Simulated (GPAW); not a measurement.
# Angle-resolved view of the (100) face of fcc Ag (6-atom slab), part 3 of 4

Wanted: the bands by layer, the work function or ionisation potential, and valence spectra of the (100) face of fcc Ag (6-atom slab). Spin–orbit coupling is left out of the bands unless a step names it.

What experiments report for this system:
- Work function, bare Ag(001) substrate: 4.36 eV (photoemission secondary electron cut-off; sputtered and annealed single crystal in UHV). “Tunable Energy Level Alignment in the Multilayers of Carboxylic Acids on Silver”, 2022, arxiv:2204.02141.
- Work function, clean Ag(100) surface: 4.38 eV (synchrotron photoelectron spectroscopy, secondary electron cut-off; sputtered and annealed single crystal in UHV). “Robust Dipolar Layers between Organic Semiconductors and Silver for Energy-Level Alignment”, 2023, arxiv:2312.08233.
- Work function, clean Ag(100) surface: 4.38 eV (secondary electron cutoff, synchrotron photoelectron spectroscopy; single crystal cleaned by Ar+ sputtering and annealing in UHV). “Robust Dipolar Layers between Organic Semiconductors and Silver for Energy-Level Alignment”, 2024, pmc:11009919.

GPAW 26.7.0; DFT, PBEsol, PAW datasets of GPAW, plane waves, scalar-relativistic.

So far, work function, upper face (eV): step 3 (relaxation) 4.35.

## 4. Layer-resolved bands, DOS and potential

This is the main run. States are solved along the surface zone's path and weighed by where they lie along the normal, since photoemission sees the top layers.

The input, run.py:

```python
import json
import numpy as np
from ase import Atoms
from ase.parallel import paropen
from gpaw import GPAW, PW, FermiDirac, Mixer, MixerDif, setup_paths

setup_paths.insert(0, '.')
atoms = Atoms(['Ag', 'Ag', 'Ag', 'Ag', 'Ag', 'Ag'],
              cell=[[2.888885, 0.0, 0.0], [-2.888885, 2.888885, 0.0], [0.0, 0.0, 23.21375]],
              scaled_positions=[[1.0, 1.0, 0.713692], [1.0, 0.5, 0.629565], [1.0, 1.0, 0.543999], [1.0, 0.5, 0.456001], [1.0, 1.0, 0.37045], [1.0, 0.5, 0.286333]],
              pbc=(True, True, True))
params = dict(mode=PW(420),
              xc='PBEsol',
              kpts={'size': (18, 18, 1), 'gamma': True},
              occupations=FermiDirac(0.05),
              nbands=-8,
              maxiter=200,
              txt='gs.txt',
              mixer=Mixer(0.05, 8, 80))
atoms.calc = calc = GPAW(**params)
atoms.get_potential_energy()
ef = calc.get_fermi_level()
nk, ns = len(calc.get_ibz_k_points()), calc.get_number_of_spins()
out = dict(free=atoms.get_potential_energy(force_consistent=True), ef=ef, nel=calc.get_number_of_electrons(), cell=atoms.cell[:], frac=atoms.get_scaled_positions(wrap=False),
           eig=[[calc.get_eigenvalues(k, s) for k in range(nk)] for s in range(ns)], forces=atoms.get_forces(apply_constraint=False))
out['v'] = calc.get_electrostatic_potential().mean(axis=(0, 1))
out['site_potential'] = calc.get_atomic_electrostatic_potentials()
dos = calc.dos(shift_fermi_level=False)
e = ef + np.arange(-30, 12, 0.05)
out['e'], out['dos'] = e - ef, dos.raw_dos(e, width=0.15)
kpts = [[0.5, 0.0, 0.0], [0.458333, 0.0, 0.0], [0.416667, 0.0, 0.0], [0.375, 0.0, 0.0], ..., [0.027778, 0.027778, 0.0]]  # list cut here
bands = calc.fixed_density(kpts=kpts, symmetry='off', txt='bands.txt', convergence={'bands': -2})
out['band_e'] = [[bands.get_eigenvalues(k, s) for k in range(len(kpts))] for s in range(ns)]
bands.write('bands.gpw', mode='all')
with paropen('out.json', 'w') as f:
    json.dump(out, f, default=lambda a: a.tolist())
```

The run is started by

```sh
$ gpaw-setup -f PBEsol Ag > setup.log
$ OMP_NUM_THREADS=1 mpirun -n 8 gpaw python run.py > run.log
```

Numbers of over 12 decimals in the logs are rounded to 6 here.

Output:

```text
__  _  _
 | _ |_)|_||  |
 |__||  | ||/\| - 26.7.0

units:  Angstrom and eV
cores:  8
OpenMP: True

Versions:

Paths:

Git-hashes:

OMP_NUM_THREADS: 1

Environment variables:
  GPAW_CPUPY:          False
  GPAW_DEBUG:          False
  GPAW_MPI_BACKEND:    cgpaw
  GPAW_MPI_OPTIONS:    None
  GPAW_NO_C_EXTENSION: False
  GPAW_NO_GPU_MPI:     False
  GPAW_TRACE:          False
  GPAW_USE_GPUS:       False

Input parameters:
  mode=PW(ecut=420.0),
  kpts=MonkhorstPack(size=(18, 18, 1), gamma=True),
  maxiter=200,
  mixer=Pulay(name='pulay', nmaxold=8, beta=0.05, weight=80, sigma=0.015, g_ss=None),
  nbands=-8,
  occupations=Occupations(name='fermi-dirac', width=0.05, fixmagmom=False),
  xc=XC(name='PBEsol')

Diagonalizing LCAO Hamiltonian
Converting LCAO to pw mode

        Ag

          Ag
        Ag

          Ag
        Ag

          Ag

Atoms  # Å, Bohr magnetons
|   | symbol |        x |        y |         z |    initial magnetic moments |
|---|--------|----------|----------|-----------|-----------------------------|
| 0 |     Ag | 0.000000 | 2.888885 | 16.567468 | ( 0.0000,  0.0000,  0.0000) |
| 1 |     Ag | 1.444443 | 1.444443 | 14.614565 | ( 0.0000,  0.0000,  0.0000) |
| 2 |     Ag | 0.000000 | 2.888885 | 12.628257 | ( 0.0000,  0.0000,  0.0000) |
| 3 |     Ag | 1.444443 | 1.444443 | 10.585493 | ( 0.0000,  0.0000,  0.0000) |
| 4 |     Ag | 0.000000 | 2.888885 |  8.599534 | ( 0.0000,  0.0000,  0.0000) |
| 5 |     Ag | 1.444443 | 1.444443 |  6.646863 | ( 0.0000,  0.0000,  0.0000) |

Unit cell  # Å
| periodic |         x |        y |         z |   lengths |     angles |
|----------|-----------|----------|-----------|-----------|------------|
|      yes |  2.888885 | 0.000000 |  0.000000 |  2.888885 |  90.000000 |
|      yes | -2.888885 | 2.888885 |  0.000000 |  4.085500 |  90.000000 |
|      yes |  0.000000 | 0.000000 | 23.213750 | 23.213750 | 135.000000 |

Number of symmetries: 4
Symmetry operations  # r_c * U_cc + t_c -> r_c
|   | kind |            matrix            |
|---|------|------------------------------|
| 0 |  σ   |  1, 1, 0,  0,-1, 0,  0, 0, 1 |
| 1 |  E   |  1, 0, 0,  0, 1, 0,  0, 0, 1 |
| 2 |  C2  | -1, 0, 0,  0,-1, 0,  0, 0, 1 |
| 3 |  σ   | -1,-1, 0,  0, 1, 0,  0, 0, 1 |

BZ-sampling:
  Number of BZ points: 324
  Number of IBZ points: 91

  Monkhorst-Pack size: [18, 18, 1]
  Monkhorst-Pack shift: [0.027778, 0.027778, 0.0]

K-points  # in reciprocal-cell coordinates
|     |                                coordinates |     weight |
|-----|--------------------------------------------|------------|
|   0 | ( -0.00000000,  -0.00000000,   0.00000000) | 0.00308642 |
|   1 | (  0.05555556,  -0.11111111,   0.00000000) | 0.00617284 |
|   2 | (  0.05555556,  -0.05555556,   0.00000000) | 0.01234568 |
|   3 | (  0.05555556,  -0.00000000,   0.00000000) | 0.00617284 |
|   4 | (  0.11111111,  -0.22222222,   0.00000000) | 0.00617284 |
|   5 | (  0.11111111,  -0.16666667,   0.00000000) | 0.01234568 |
|   6 | (  0.11111111,  -0.11111111,   0.00000000) | 0.01234568 |
|   7 | (  0.11111111,  -0.05555556,   0.00000000) | 0.01234568 |
|   8 | (  0.11111111,  -0.00000000,   0.00000000) | 0.00617284 |
|   9 | (  0.16666667,  -0.33333333,   0.00000000) | 0.00617284 |
| ... |                                            |            |
|  90 | (  0.50000000,   0.50000000,   0.00000000) | 0.00617284 |

Plane wave coefficients: 3822
Cutoff: 420.0 eV

Spin-components: 1 (collinear spins)
Bands:           59
Projectors:      36
Spin-degeneracy: 2
Datatype:        complex128

  Storage: CPU
  Wave functions: 323_772_176 bytes (40_471_522 per core)
  Projectors: 115_240_944 bytes (14_405_118 per core)

Parallelization:
  kpt:    8
  domain: 1
  band:   1

Density:
  Valence electrons: 102.0
  Components: 1
  Grid points: [ 20  20 112]
  Charge: 0.0  # |e|

Potential:
  Grid points: [ 20  20 112]

species:
  Ag:
    name:    Silver
    Z:       47.0
    valence: 17
    core:    30
    charge:  0.0  # [|e|]
    compensation charges:
      type: gauss
      rc: 0.40  # [Å]
      lmax: 2
    cutoffs:
      filter: 2.35  # [Å]
      core: 2.19  # [Å]
    projectors
    | kind |    occ | energy [eV] | rcut [Å] |
    |------|--------|-------------|----------|
    |   5s |  1.000 |      -4.417 |    1.286 |
    |   4p |  6.000 |     -58.524 |    1.328 |
    |   5p |  0.000 |      -0.670 |    1.328 |
    |   4d | 10.000 |      -7.455 |    1.180 |
    |    s |        |      22.795 |    1.286 |
    |    d |        |      19.756 |    1.180 |

    Using partial waves for Ag as LCAO basis

Reference energy: -867173.805462  # eV

eigensolver:
  PPCG
  Converge bands: occupied
  niter=2

density mixing:
  Pulay-Mixer
  Linear mixing parameters: 0.05
  Old densities: 8
  Fourier metric: weight=80, sigma=0.015

occupation numbers:
  Fermi-Dirac:
    width: 0.0500  # eV

poisson solver:
  ecut: 3360.0  # eV

xc functional:
  name: PBEsol with 2 nearest neighbor stencil

Initialization done in: 4.237 s

convergence criteria:
- Maximum [total energy] change in last 3 cyles: 0.0005 eV / valence electron
- Maximum integral of absolute [dens]ity change: 0.0001 electrons / valence electron
- Maximum integral of absolute [eigenst]ate change: 4e-08 eV^2 / valence electron
maximum number of iterations: 200

SCF iterations
|iter     |     time |      energy | eigst |  dens |
|---------|----------|-------------|-------|-------|
|iter:   1|       0s |  -20.991706 | -0.28 |       |
|iter:   2|       6s |  -20.634057 | -1.81 | -1.31 |
|iter:   3|      12s |  -19.470274 | -1.39 | -1.36 |
|iter:   4|      18s |  -19.437865 | -3.05 | -1.99 |
|iter:   5|      24s |  -19.412998 | -3.47 | -2.03 |
|iter:   6|      30s |  -19.406887c| -3.22 | -2.19 |
|iter:   7|      35s |  -19.396279c| -3.77 | -2.46 |
|iter:   8|      41s |  -19.395155c| -4.47 | -2.87 |
|iter:   9|      47s |  -19.394948c| -5.00 | -3.14 |
|iter:  10|      53s |  -19.394877c| -5.29 | -3.41 |
|iter:  11|      59s |  -19.394862c| -6.25 | -3.72 |
|iter:  12|      65s |  -19.394872c| -6.14 | -3.81 |
|iter:  13|      71s |  -19.394872c| -7.14 | -4.27c|
|iter:  14|      77s |  -19.394876c| -7.25 | -4.33c|
|iter:  15|      83s |  -19.394877c| -7.76c| -4.46c|

Converged in 15 steps
SCF loop duration: 89.426 s (5.962 s/step)
Energy contributions relative to reference atoms: (reference = -867173.805462)

Energy contributions:
  Kinetic:         -15.710524
  Coulomb:           7.432530
  Zero:              1.265841
  External:          0.000000
  Xc:              -12.375583
  Entropy:          -0.014280
  Spinorbit:         0.000000
  ----------------------------
  Free energy:     -19.402016
  Extrapolated:    -19.394877

dipole moment: (-27.153276, -27.153275, 0.000011)  # |e|*Ang

Fermi level: 2.226
Eigenvalues  # (at kpt = [-0.000, -0.000, 0.000])
| band index |      eig [eV] | occ [0-2] |
|------------|---------------|-----------|
|          0 |       -53.268 |     2.000 |
|        ... |               |           |
|         45 |        -0.769 |     2.000 |
|         46 |        -0.769 |     2.000 |
|         47 |        -0.739 |     2.000 |
|         48 |        -0.702 |     2.000 |
|         49 |        -0.659 |     2.000 |
|         50 |        -0.505 |     2.000 |
|         51 |        -0.505 |     2.000 |
|         52 |         0.976 |     2.000 |
|         53 |         2.802 |     0.000 |
|         54 |         3.801 |     0.000 |
|         55 |         6.455 |     0.000 |
|         56 |         6.969 |     0.000 |
|         57 |         8.530 |     0.000 |
|         58 |         9.834 |     0.000 |

No gap
No difference between direct/indirect transitions

Forces  # eV/Ang
|       x |       y |        z |
|---------|---------|----------|
| 0.00000 | 0.00000 |  0.03484 |  # Ag   0
| 0.00000 | 0.00000 |  0.03399 |  # Ag   1
| 0.00000 | 0.00000 | -0.18518 |  # Ag   2
| 0.00000 | 0.00000 |  0.18656 |  # Ag   3
| 0.00000 | 0.00000 | -0.03432 |  # Ag   4
| 0.00000 | 0.00000 | -0.03569 |  # Ag   5

Force computation time: 0.506  # s
```

Run time: 2.2 min. Hardware: 8 MPI ranks of Arm Neoverse V1, shared host.

Numbers from this step:

```
Fermi energy              : 2.226 eV
work function, upper face : 4.399 eV
work function, lower face : 4.399 eV
DOS at the Fermi level    : 1.693 states/eV/cell
```

A(k,E), total over k along the path and E. Zero: Fermi level.

Values in eV⁻¹, 12 rows by 16 columns, each cell a mean:
```
 0.9  0.6  0.5  1.0  1.0  0.6  0.5  0.6  1.3  0.7  1.5  0.5  1.0  1.0  0.6  0.5
 0.4  0.9  0.5  0.5  0.8  0.5  1.1  1.6  0.4  0.9  1.2  0.6  0.4  0.8  0.5  1.1
 0.1  0.6  0.5  0.5  0.2  0.5  2.8  3.3  1.0  0.8  0.9  0.5  0.5  0.2  0.5  2.8
 0.1  0.9  1.0  0.8  1.2  0.7  0.9  1.9  1.2  1.0  0.7  1.0  0.8  1.2  0.7  0.9
 0.3  0.9  0.7  0.7  0.3  0.8  1.3  0.3  1.4  0.6  0.6  0.7  0.6  0.3  0.8  1.3
 9.6  3.1  3.0  4.7  5.8  4.3  4.3  3.3  2.9  3.5  4.0  3.7  4.8  5.8  4.3  4.3
 9.6 12.4  8.7 10.9 10.7  9.2  8.4  8.2  8.7 11.8  7.4  8.5 10.3 10.7  9.2  8.4
 2.8  4.7 11.0  8.7  7.1 11.4  8.1  7.8  9.2  5.6 10.5 11.1  8.8  7.1 11.4  8.1
 3.2  7.5  8.9  6.5  6.5  7.2 10.3 10.9  7.2  6.3  6.3  8.2  6.7  6.5  7.2 10.3
 7.8  9.2  7.0  6.3  5.6  5.9  4.6  4.7  8.5  9.5  8.8  7.4  6.3  5.6  5.9  4.6
 4.3  0.7  1.2  3.0  3.5  2.7  2.7  2.4  0.4  0.5  0.4  1.4  2.9  3.5  2.7  2.7
 0.1  0.1  0.1  1.5  1.7  0.5  0.1  0.1  0.1  0.1  0.1  0.1  1.5  1.7  0.5  0.1
```
Columns: k along the path (Å⁻¹) from 0 to 6.14 (not evenly spaced); rows upwards: E (eV) from -7.7 to 1.71.

A(k,E), top over k along the path and E. Zero: Fermi level.

Ten even steps from '0' (0.02 eV⁻¹) to '9' (5.14 eV⁻¹), each cell a mean:
```
010000010000000010100000100000
000010100000001000010001000000
000000011000101000000000100000
000000000000121000100000000001
000000000100111100000000001001
001100000000230001000100000002
000000011000001110000000100000
000000000010100000001000000000
000010000000000010000100000010
310001100001000000000001000010
873222476454433323443335764544
699436766656667657666566666566
547996777754453599745667777545
012476444474333642577764445643
223468745799997533335786458999
013542344335777444335533433367
554795311122333554456532111223
557434444542223567765454445422
542001243233332101100113432333
000001100110000000000011001000
000000011000000000000000110000
000000000000000000000000000000
```
Columns: k along the path (Å⁻¹) from 0 to 6.14 (not evenly spaced); rows upwards: E (eV) from -7.7 to 1.71.

A(k,E), middle over k along the path and E. Zero: Fermi level.

Ten even steps from '0' (0.0 eV⁻¹) to '9' (6.4 eV⁻¹), each cell a mean:
```
000000000000000000010000000000
000000000000000000000000000000
000000000000001000000000000000
000000000000000000000000000000
000000000000011000000000000000
000000000000340000000000000003
000000000000001000000000000000
000000000000101000000000000000
000000000000000010000000000000
000000000001000000000000000010
972211243233332322443222432333
357312444423333345223324443333
344765666743332245322456666433
002265444344223432564443443432
222235523696555542345665236965
002442243336887322224443433368
333574211112223333223322111122
236534222221001577785442222210
763011444333333101110214443333
100001000010000000000010100100
000000000100000000000010001000
000000111000000000000001110000
```
Columns: k along the path (Å⁻¹) from 0 to 6.14 (not evenly spaced); rows upwards: E (eV) from -7.7 to 1.71.

Peaks of A(k,E) at the labelled points: for each region the eleven nearest the zero at most, each over 6 % of that point's highest, and the highest may be left out; weight and spread sum the levels within three half widths or 0.3 eV, so near peaks share levels. Peaks of the spectral function, the first 40 of 150 rows:

| point | weight on | E (eV) | A (1/eV) | weight near the peak | rms spread of levels (eV) |
| --- | --- | --- | --- | --- | --- |
| (½,0) | total | -5.52 | 13.54 | 4 | 0.136 |
| (½,0) | total | -5.26 | 13.07 | 4 | 0.136 |
| (½,0) | total | -4.46 | 12.99 | 2 | 0 |
| (½,0) | total | -3.54 | 25.54 | 4 | 0.003 |
| (½,0) | total | -3.2 | 14.5 | 4 | 0.112 |
| (½,0) | total | -2.98 | 16.95 | 10 | 0.179 |
| (½,0) | total | -2.88 | 18.39 | 8 | 0.108 |
| (½,0) | total | -2.74 | 21.29 | 10 | 0.175 |
| (½,0) | total | -2.46 | 13.98 | 4 | 0.117 |
| (½,0) | top | -5.52 | 5.381 | 1.443 | 0.136 |
| (½,0) | top | -5.26 | 4.221 | 1.443 | 0.136 |
| (½,0) | top | -4.46 | 4.232 | 0.651 | 0 |
| (½,0) | top | -3.54 | 8.616 | 1.351 | 0.003 |
| (½,0) | top | -3.2 | 6.392 | 1.509 | 0.109 |
| (½,0) | top | -2.98 | 5.172 | 3.119 | 0.179 |
| (½,0) | top | -2.86 | 5.774 | 2.2 | 0.092 |
| (½,0) | top | -2.76 | 7.482 | 3.2 | 0.194 |
| (½,0) | top | -2.46 | 6.646 | 1.005 | 0.016 |
| (½,0) | middle | -5.92 | 2.856 | 1.026 | 0.07 |
| (½,0) | middle | -5.52 | 2.781 | 1.114 | 0.13 |
| (½,0) | middle | -5.26 | 4.631 | 1.114 | 0.13 |
| (½,0) | middle | -4.46 | 4.523 | 0.698 | 0 |
| (½,0) | middle | -3.54 | 8.31 | 1.299 | 0.003 |
| (½,0) | middle | -3.2 | 1.717 | 0.983 | 0.083 |
| (½,0) | middle | -2.98 | 6.611 | 3.763 | 0.143 |
| (½,0) | middle | -2.88 | 6.884 | 3.6 | 0.119 |
| (½,0) | middle | -2.7 | 13.27 | 3.6 | 0.119 |
| Γ | total | -3.82 | 12.65 | 7 | 0.139 |
| Γ | total | -3.74 | 13.22 | 9 | 0.189 |
| Γ | total | -3.66 | 15.27 | 8 | 0.174 |
| Γ | total | -3.48 | 15.81 | 6 | 0.132 |
| Γ | total | -3.36 | 9.789 | 5 | 0.169 |
| Γ | total | -3.12 | 10.27 | 7 | 0.15 |
| Γ | total | -2.98 | 23.54 | 8 | 0.127 |
| Γ | total | -2.74 | 14.54 | 7 | 0.107 |
| Γ | total | -1.24 | 6.22 | 1 | 0 |
| Γ | total | 0.58 | 6.376 | 1 | 0 |
| Γ | total | 1.58 | 6.344 | 1 | 0 |
| Γ | top | -4.5 | 5.548 | 1.616 | 0.125 |
| Γ | top | -4 | 4.808 | 1.505 | 0.099 |

The planar mean, electrostatic potential oscillates, so the rows of the table below give means over windows of 1.97 Å about each position, cut where the curve ends. Its maxima inside the range that stand out by 2 % of the span (Å: eV): 7.7: -1.38, 9.6: -1.13, 11.6: -0.624, 13.6: -1.13, 15.5: -1.38. Its minima: 6.6: -17.3, 8.6: -17.5, 10.6: -17.4, 12.6: -17.4, 14.6: -17.5, 16.6: -17.3.

From the Fermi level. Table of planar mean, electrostatic potential by z; means over each step:

| z (Å) | planar mean, electrostatic potential (eV) |
| --- | --- |
| 0.98 | 4.40 |
| 2.96 | 4.39 |
| 4.93 | 3.23 |
| 6.90 | -8.37 |
| 8.87 | -8.54 |
| 10.84 | -8.34 |
| 12.80 | -8.46 |
| 14.78 | -8.59 |
| 16.75 | -7.82 |
| 18.71 | 4.02 |
| 20.69 | 4.40 |
| 22.66 | 4.40 |

The DOS has structure finer than the step of the table below, so its rows give means over 0.5 eV, whole bins alone (the curve runs from -9 to 4.4 eV). Peaks (eV: height): -5.90: 16.6, -4.50: 22.5, -3.00: 22.3.

DOS against E, zero at the Fermi level; means over each step:

| E (eV) | DOS (states/eV/cell) |
| --- | --- |
| -8.5 | 0 |
| -8.0 | 0.0287 |
| -7.5 | 0.291 |
| -7.0 | 0.627 |
| -6.5 | 3.20 |
| -6.0 | 13.9 |
| -5.5 | 14.4 |
| -5.0 | 14.6 |
| -4.5 | 19.6 |
| -4.0 | 17.0 |
| -3.5 | 18.8 |
| -3.0 | 18.8 |
| -2.5 | 4.04 |
| -2.0 | 1.33 |
| -1.5 | 1.43 |
| -1.0 | 1.42 |
| -0.5 | 1.65 |
| 0.0 | 1.67 |
| 0.5 | 1.66 |
| 1.0 | 1.74 |
| 1.5 | 1.81 |
| 2.0 | 1.85 |
| 2.5 | 1.41 |
| 3.0 | 2.22 |
| 3.5 | 2.23 |
| 4.0 | 1.80 |

Electrostatic potential energy averaged over the atom's compensation charge by atom:

| atom | electrostatic potential energy averaged over the atom's compensation charge (eV) |
| --- | --- |
| Ag1 | -80.4 |
| Ag2 | -80.9 |
| Ag3 | -80.9 |
| Ag4 | -80.9 |
| Ag5 | -80.9 |
| Ag6 | -80.4 |

States with weight above 0.08 nearest the zero at (½,0) of the zone, within the window kept, -7.7 to 1.7 eV (levels that the program groups as degenerate share a row):

| E (eV) | weight, total | weight, top | weight, middle |
| --- | --- | --- | --- |
| -5.25 | 2.00 | 0.64 | 0.72 |
| -4.46 | 2.00 | 0.65 | 0.70 |
| -3.55 | 2.00 | 0.82 | 0.36 |
| -3.54 | 2.00 | 0.53 | 0.94 |
| -3.20 | 2.00 | 0.92 | 0.16 |
| -2.98 | 2.00 | 0.59 | 0.82 |
| -2.87 | 2.00 | 0.61 | 0.78 |
| -2.76 | 2.00 | 1.00 | 0.01 |
| -2.70 | 2.00 | 0.01 | 1.99 |
| -2.46 | 2.00 | 1.00 | 0.00 |

States with weight above 0.08 nearest the zero at Γ of the zone, within the window kept, -7.7 to 1.7 eV (levels that the program groups as degenerate share a row):

| E (eV) | weight, total | weight, top | weight, middle |
| --- | --- | --- | --- |
| -3.36 | 1.00 | 0.27 | 0.46 |
| -3.13 | 1.00 | 0.20 | 0.59 |
| -3.00 | 2.00 | 0.91 | 0.19 |
| -2.96 | 1.00 | 0.37 | 0.27 |
| -2.93 | 1.00 | 0.48 | 0.04 |
| -2.88 | 1.00 | 0.38 | 0.23 |
| -2.73 | 2.00 | 0.59 | 0.81 |
| -1.25 | 1.00 | 0.35 | 0.30 |
| 0.58 | 1.00 | 0.45 | 0.11 |
| 1.57 | 1.00 | 0.37 | 0.24 |

States with weight above 0.08 nearest the zero at (0,½) of the zone, within the window kept, -7.7 to 1.7 eV (levels that the program groups as degenerate share a row):

| E (eV) | weight, total | weight, top | weight, middle |
| --- | --- | --- | --- |
| -4.34 | 2.00 | 0.71 | 0.58 |
| -4.09 | 2.00 | 0.64 | 0.71 |
| -3.62 | 2.00 | 0.81 | 0.39 |
| -3.48 | 2.00 | 0.53 | 0.93 |
| -3.08 | 2.00 | 0.91 | 0.17 |
| -3.04 | 2.00 | 0.62 | 0.76 |
| -2.89 | 2.00 | 0.62 | 0.76 |
| -0.56 | 2.00 | 0.24 | 1.52 |
| -0.50 | 2.00 | 0.79 | 0.42 |
| 0.07 | 2.00 | 0.94 | 0.12 |

States with weight above 0.08 nearest the zero at (½,½) of the zone, within the window kept, -7.7 to 1.7 eV (levels that the program groups as degenerate share a row):

| E (eV) | weight, total | weight, top | weight, middle |
| --- | --- | --- | --- |
| -4.34 | 2.00 | 0.71 | 0.58 |
| -4.09 | 2.00 | 0.64 | 0.71 |
| -3.62 | 2.00 | 0.81 | 0.39 |
| -3.48 | 2.00 | 0.53 | 0.93 |
| -3.08 | 2.00 | 0.91 | 0.17 |
| -3.04 | 2.00 | 0.62 | 0.76 |
| -2.89 | 2.00 | 0.62 | 0.76 |
| -0.56 | 2.00 | 0.24 | 1.52 |
| -0.50 | 2.00 | 0.79 | 0.42 |
| 0.07 | 2.00 | 0.94 | 0.12 |

The largest force component on a free atom is 0.036 eV/Å, a little over the usual target of 0.03 eV/Å. The work function differs by 0.05 eV from that of the relaxation's coarser mesh, a measure of the mesh error.

(Continued in part 4 of 4.)

[Logs are printed without paths, hosts, clocks, repeated set-up lines and the standing remarks that a program may print on its own settings, such as how far it seeks lower states.]

[Hosts, paths, dates, database ids (printed as entryN), source tags and the programs' standing remarks are cut or masked in the printed files.]

[Maps of the electrostatic potential energy from the unnamed code leave out the sawtooth potential of an applied field or a dipole correction, so their vacuum need not be flat; work functions include it.]
